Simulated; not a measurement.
# Optical spectrum of SiSe2 (model structure), level by level, part 2 of 2

Aim: to see which settings the spectrum of SiSe2 (model structure) depends on, and what each costs. The structure is a model built here, which may or may not match a known phase.

DFT, PBE, plane-wave PAW, default files, scalar-relativistic, independent-particle optical response without local fields.

So far. Step 4 (Spin-orbit coupling): The static polarisability goes from 5.18 to 5.20 Å, the least direct gap goes from 1.11 to 1.10 eV, the onset goes from 1.36 to 1.31 eV and the strongest peak goes from 4.90 to 4.88 eV, at 11 times the base run's time. Step 5 (Line width, 0.3 eV): The static polarisability goes from 5.18 to 5.19 Å, the least direct gap stays at 1.11 eV, the onset goes from 1.36 to 1.39 eV and the strongest peak goes from 4.90 to 4.98 eV, at about the same cost.

**7. Open boundary along the normal**

Images of the sheet along the normal can still act on each other, so their distance or their coupling is changed.

The input, input.yaml:

```yaml
crystal:
  lattice:
    - [3.5080771663, 2.8e-09, 0.0]
    - [-1.7540385856, 3.0380839431, 0.0]
    - [0.0, 0.0, 17.87]
  atoms:
    - { symbol: Se, position: [0.3333333333, 0.6666666667, 0.4196111116] }
    - { symbol: Se, position: [0.6666666667, 0.3333333333, 0.5803888884] }
    - { symbol: Si, position: [0.0, 0.0, 0.5] }
  periodic: [true, true, false]
kpoints:
  mp_grid: { grid: [9, 9, 1] }
scf:
  occupations: { method: fixed }
hamiltonian:
  xc: pbe
  pseudopotentials: { kind: paw }
output:
  optics:
    e_range: [0, 20]
    de: 0.05
    sigma: 0.05
    nscf_kmesh: { grid: [15, 15, 1] }
    bands: { spectra_wanted_up_to: 20 }
```

Command:

```
dft run input.yaml --threads 4 --pin off --max-ram 8192MiB --backend cpu --events-out ev --progress --plain --runs-dir out
```

Numbers of over 12 decimals in the logs are rounded to 6 here.

The log of the run:

```text
[...]
Crystal: 3 atoms, lattice volume = 314.898 Å³
Basis set: ecut = 420 eV, 6141 PW (Γ)
Bands: 22, of which v1, the nominal top of the filled ones, is band 18 counted from 1 (17 counted from 0)
[...]
k-points: 12 of 81
[...]
SCF 1 converged in 9 iterations: F = -11574.962716 eV  dr2 = 2.04e-12
[...]
SCF converged after 9 iterations
Free energy (F): -11574.962716 eV
[...]
Fermi energy:    -5.665674 eV
[...]
(head of the table of spectra)
# eps_inf(xx yy zz) = 3.201568 3.201568 2.291009
# eps_inf_bands = all
# eps_inf_summed_bands(xx yy zz) = 3.195957 3.195957 2.285346
# eps_inf_completed(xx yy zz) = 3.201568 3.201568 2.291009
# k_sum = mesh_cells
# eps2_relative_error = 0.0010
# eps_inf_relative_error = 0.0039
# f_sum_n_eff(xx yy zz) = 16.300699 16.300699 16.268898 of n_electrons = 36.000000
# f_sum_n_eff_momentum_only(xx yy zz) = 16.777052 16.777052 16.656045
# n_bands = 106
# n_bands_set_by = photon_energy
# valid_up_to_ev = 27.324311
# evaluated_top_ev = 77.800000
# all_electron_strengths = true
# band_completion = completed
# lanczos_steps = 4
# wanted_up_to_ev = 20.000000
# change_inside_cells = 0.0001 (estimated)
```

Run time: 40 s. Hardware: 4 threads of Arm Neoverse V2, shared host; peak memory 1.4 GiB; 2.5 min of CPU time.

Read-outs, printed or worked out from the files:

- static polarisability along x: 5.176 Å
- onset (0.5 % absorbance, or the direct gap if higher): 1.356 eV
- strongest absorbance peak: 4.900 eV
- peak absorbance: 30.12 %
- bands summed: 106
- spectra valid up to: 27.32 eV
- program's estimate of the k-sum error in Im epsilon: 0.1 %
- electrons in the f-sum: 16.30

The absorbance of the free sheet has structure finer than the step of the table below, so its rows give means over 0.5 eV, whole bins alone (the curve runs from 0 to 20 eV). Peaks (eV: height): base run 3.05: 8.34, 4.10: 24.7, 4.90: 30.1, 6.70: 18.9, 7.75: 13.2; open boundary along the normal 3.05: 8.34, 4.10: 24.7, 4.90: 30.1, 6.70: 18.7, 7.75: 13.3.

The runs together. The absorbance of the free sheet by photon energy; means over each step:

```
photon energy (eV)  base run (%)  open boundary along the normal (%)
               0.5             0                                   0
               1.0        0.0660                              0.0660
               1.5         0.692                               0.692
               2.0          1.61                                1.61
               2.5          2.47                                2.46
               3.0          5.84                                5.84
               3.5          13.1                                13.1
               4.0          21.2                                21.2
               4.5          15.7                                15.7
               5.0          22.8                                22.8
               5.5          18.4                                18.4
               6.0          19.0                                19.0
               6.5          16.4                                16.4
               7.0          11.7                                11.6
               7.5          10.4                                10.4
               8.0          10.7                                11.1
               8.5          9.68                                9.25
               9.0          8.56                                8.58
               9.5          6.61                                6.62
              10.0          4.64                                4.75
              10.5          3.87                                3.96
              11.0          4.55                                4.46
              11.5          4.73                                4.41
              12.0          4.74                                4.84
              12.5          4.22                                4.59
              13.0          3.75                                3.73
              13.5          3.79                                3.48
              14.0          3.98                                4.06
              14.5          3.13                                3.16
              15.0          2.25                                2.30
              15.5          2.22                                2.27
              16.0          2.33                                2.25
              16.5          2.09                                2.05
              17.0          1.96                                2.02
              17.5          1.82                                1.84
              18.0          1.79                                1.75
              18.5          1.75                                1.81
              19.0          1.65                                1.52
              19.5          1.44                                1.45
```

The static polarisability stays at 5.18 Å, the least direct gap stays at 1.11 eV, the onset stays at 1.36 eV and the strongest peak stays at 4.90 eV, at 2.4 times the base run's time.

**8. Uniaxial strain, x +2.0 %**

How does the response follow a deformation of the cell?

input.yaml, the sections that differ from step 7:

```yaml
crystal:
  lattice:
    - [3.5782387097, 2.8e-09, 0.0]
    - [-1.7891193573, 3.0380839431, 0.0]
    - [0.0, 0.0, 17.87]
  atoms:
    - { symbol: Se, position: [0.3333333333, 0.6666666667, 0.4196111116] }
    - { symbol: Se, position: [0.6666666667, 0.3333333333, 0.5803888884] }
    - { symbol: Si, position: [0.0, 0.0, 0.5] }
output:
  optics:
    e_range: [0, 20]
    de: 0.05
    sigma: 0.05
    nscf_kmesh: { grid: [16, 16, 1] }
    bands: { spectra_wanted_up_to: 20 }
# kpoints, scf, hamiltonian: as in step 7
```

The log of the run:

```text
[...]
Crystal: 3 atoms, lattice volume = 194.265 Å³
Basis set: ecut = 420 eV, 3769 PW (Γ)
Bands: 22, of which v1, the nominal top of the filled ones, is band 18 counted from 1 (17 counted from 0)
[...]
k-points: 25 of 81
[...]
SCF 1 converged in 9 iterations: F = -11574.950373 eV  dr2 = 6.48e-12
[...]
SCF converged after 9 iterations
Free energy (F): -11574.950373 eV
[...]
Fermi energy:    -1.188791 eV
[...]
(head of the table of spectra)
# eps_inf(xx yy zz) = 4.690308 4.659466 3.129446
# eps_inf_bands = all
# eps_inf_summed_bands(xx yy zz) = 4.680846 4.650009 3.119866
# eps_inf_completed(xx yy zz) = 4.690308 4.659466 3.129446
# k_sum = mesh_cells
# eps2_relative_error = 0.0008
# eps_inf_relative_error = 0.0038
# f_sum_n_eff(xx yy zz) = 16.215444 16.219600 16.177479 of n_electrons = 36.000000
# f_sum_n_eff_momentum_only(xx yy zz) = 16.752053 16.746357 16.611289
# n_bands = 80
# n_bands_set_by = photon_energy
# valid_up_to_ev = 26.179379
# evaluated_top_ev = 76.450000
# all_electron_strengths = true
# band_completion = completed
# lanczos_steps = 5
# wanted_up_to_ev = 20.000000
# change_inside_cells = 0.0002 (estimated)
```

The job ended after 37 s (4 threads; peak memory 1.4 GiB; 2.4 min of CPU time).

Read-outs, printed or worked out from the files:

- static polarisability along x: 5.248 Å
- onset (0.5 % absorbance, or the direct gap if higher): 1.364 eV
- strongest absorbance peak: 4.839 eV
- peak absorbance: 30.15 %
- least direct gap on the mesh: 1.071 eV
- bands summed: 80
- spectra valid up to: 26.18 eV
- program's estimate of the k-sum error in Im epsilon: 0.08 %
- electrons in the f-sum: 16.22

The atoms keep their fractional positions in the strained cell; they aren't relaxed.

The static polarisability goes from 5.18 to 5.25 Å, the least direct gap goes from 1.11 to 1.07 eV, the onset stays at 1.36 eV and the strongest peak goes from 4.90 to 4.84 eV, at 2.2 times the base run's time.

**9. The ladder**

Missteps, static runs and runs along another axis are left out of this table.

Times are for 4 threads of Arm Neoverse V2, shared host. The runs compared:

```
no.                             run  onset (0.5 % absorbance, or the direct gap if higher) (eV)  static polarisability along x (Å)  least direct gap on the mesh (eV)  strongest absorbance peak (eV)     time  memory (GiB)
  1                        spectrum                                                       1.357                              5.177                              1.108                           4.900     17 s           1.1
  2             spin-orbit coupling                                                       1.311                              5.203                              1.095                           4.876  3.1 min           2.1
  3              line width, 0.3 eV                                                       1.387                              5.195                              1.108                           4.981     16 s           1.1
  4  open boundary along the normal                                                       1.356                              5.176                              1.108                           4.900     40 s           1.4
  5       uniaxial strain, x +2.0 %                                                       1.364                              5.248                              1.071                           4.839     37 s           1.4
```

**10. Results**

* static polarisability along x: 5.18 Å
* onset (0.5 % absorbance, or the direct gap if higher): 1.36 eV
* strongest absorbance peak: 4.90 eV
* peak absorbance: 30.1 %

**Reading.** The static polarisability, missteps apart, moves most in “uniaxial strain, x +2.0 %” (+1 %). It changes by under 1 % in “spin-orbit coupling”, “line width, 0.3 eV” and “open boundary along the normal”. In the base run the highest peak of the absorbance is 30.1 % of normally incident light, at 4.90 eV (E ∥ x, up to 20 eV). Across the runs of step 9 the onset (0.5 % absorbance, or the direct gap if higher) runs from 1.31 eV (spin-orbit coupling) to 1.39 eV (line width, 0.3 eV), while the wall time spans a factor of 12. Excitons and phonon-assisted transitions are missing, and so are local fields; PBE gaps are as a rule too small, which pulls the onset down and the polarisability up. In the base run ε includes the program's bounded estimate of what the bands above those summed add. In the base run the cell is 17.9 Å high, and the in-plane polarisability is (ε − 1) times that height over 4π; a run in another cell uses its own height.

[Logs are printed without paths, hosts, clocks, repeated set-up lines and the standing remarks that a program may print on its own settings, such as how far it seeks lower states.]

[Hosts, paths, dates, database ids (printed as entryN), source tags and the programs' standing remarks are cut or masked in the printed files.]
